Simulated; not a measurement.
# Direct or indirect: Te2W sheet (P-6m2)

```
W Te
1.0
     3.55818    0.00000    0.00000
     5.33727    3.08147    0.00000
     0.00000    0.00000   18.63000
W Te
1 2
Direct
  0.00000 0.66667 0.50000
  0.00000 0.00000 0.59735
  0.00000 0.00000 0.40265
```

Method: PBE, independent particles, without spin-orbit coupling, line width 0.1 eV (Gaussian). The band structure gives a fundamental gap of 1.06 eV. The spectrum of vertical transitions near the edge:

```json
{"E (eV)": "0.60", "absorbance (%), E ∥ xy": "0.00"}
{"E (eV)": "0.72", "absorbance (%), E ∥ xy": "0.00"}
{"E (eV)": "0.84", "absorbance (%), E ∥ xy": "0.00"}
{"E (eV)": "0.96", "absorbance (%), E ∥ xy": "0.32"}
{"E (eV)": "1.08", "absorbance (%), E ∥ xy": "2.39"}
{"E (eV)": "1.20", "absorbance (%), E ∥ xy": "3.81"}
{"E (eV)": "1.32", "absorbance (%), E ∥ xy": "3.75"}
{"E (eV)": "1.44", "absorbance (%), E ∥ xy": "3.67"}
{"E (eV)": "1.56", "absorbance (%), E ∥ xy": "3.72"}
{"E (eV)": "1.68", "absorbance (%), E ∥ xy": "4.11"}
{"E (eV)": "1.80", "absorbance (%), E ∥ xy": "7.61"}
{"E (eV)": "1.92", "absorbance (%), E ∥ xy": "14.63"}
{"E (eV)": "2.04", "absorbance (%), E ∥ xy": "16.42"}
{"E (eV)": "2.16", "absorbance (%), E ∥ xy": "15.01"}
{"E (eV)": "2.28", "absorbance (%), E ∥ xy": "13.35"}
```

(1) Is the gap direct or indirect, and about where do vertical transitions set in?

Answers

(1) Direct: the band path has its least direct gap at the fundamental one, 1.06 eV, and the curves rise from there. Lines are broadened by 0.1 eV, which spreads the edge.

Cells made by substitution are models, which may or may not match a known phase.

Measured cost of the runs behind these results (PBE, Te2W, 3 atoms, k-mesh 15×15×1, cutoff 420 eV), all on 4 threads of Arm Neoverse V2, shared host:

| run | dense mesh | wall time |
| --- | --- | --- |
| cell relaxation | – | 25 s |
| SCF and bands | – | 6.9 s |
| SCF and optical response | 27×27×1 | 52 s |

[Logs are printed without paths, hosts, clocks, repeated set-up lines and the standing remarks that a program may print on its own settings, such as how far it seeks lower states.]
